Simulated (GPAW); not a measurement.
Records of electronic-structure calculations.

**How the form of the self-energy moves the gap of AgRhO2 (R-3m)**

The structure is trigonal, space group R-3m (No. 166). Conventional cell: a = 3.118 Å, b = 3.118 Å, c = 18.999 Å, α = 90.00°, β = 90.00°, γ = 120.00°. Nearest to Ag lie 2 O at 2.15 Å. Rh has 6 O at 2.07 Å nearest. Nearest to O lie 3 Rh at 2.07 Å and 1 Ag at 2.15 Å. Farther neighbours and most contacts between anions are not listed.

```xyz
4
Lattice="1.5592 0.9002 6.3331 -1.5592 0.9002 6.3331 0.0000 -1.8004 6.3331" Properties=species:S:1:pos:R:3 pbc="T T T"
Ag    0.0000    0.0000    0.0000
Rh    0.0000    0.0000    9.4997
O     0.0000    0.0000   16.8520
O     0.0000    0.0000    2.1474
```

```
method                                  : DFT, LDA, plane waves, PAW (and 3 further levels or steps)
program                                 : GPAW 26.7.0
settings of one run                     : cutoff 600 eV, GPAW PAW setups 1.2.1 data release, 4×4×4 k-mesh, nbands 189
cost                                    : 6 runs, 24 min in all on 4 MPI ranks of Arm Neoverse V1, shared host (the runs of this entry)
notes                                   : The cell and positions are those that the Materials Project relaxed with its own functionals (PBE, PBE+U or r2SCAN), kept fixed. Limits: no spin polarisation; no spin-orbit coupling. Bands and cutoff are finite, so the gap is not at the basis limit. The miss can reach some tenths of an eV and take either sign; the mesh is an error of its own. The program warns of a poor linear fit in the extrapolation of some level, so the extrapolated values are rough. The runs have no spin polarisation. For a closed low-spin shell that is the natural state; where a d or f shell is open it is a constraint, and the gap is then not the crystal’s own.
G0W0, Godby-Needs plasmon pole          : 1.029 eV
one-shot HSE06                          : 1.952 eV
G0W0, extrapolated in the cutoff        : 1.119 eV
one-shot PBE0                           : 2.625 eV
G0W0, full frequency, Hilbert transform : 1.045 eV
```

One-shot HSE06: +0.923 eV against G0W0, Godby-Needs plasmon pole. G0W0, extrapolated in the cutoff: +0.090 eV against G0W0, Godby-Needs plasmon pole, at other bands or cutoff, so not like for like.

[Paths, hosts, dates, memory and timing lines, banners, echoed tables and standing remarks are left out of the program output.]

[Logs are printed without paths, hosts, clocks, repeated set-up lines and the standing remarks that a program may print on its own settings, such as how far it seeks lower states.]

[Runs of the session that timed out or met a known fault of the program may be left out.]

[Hosts, paths, dates, database ids (printed as entryN), source tags and the programs' standing remarks are cut or masked in the printed files.]
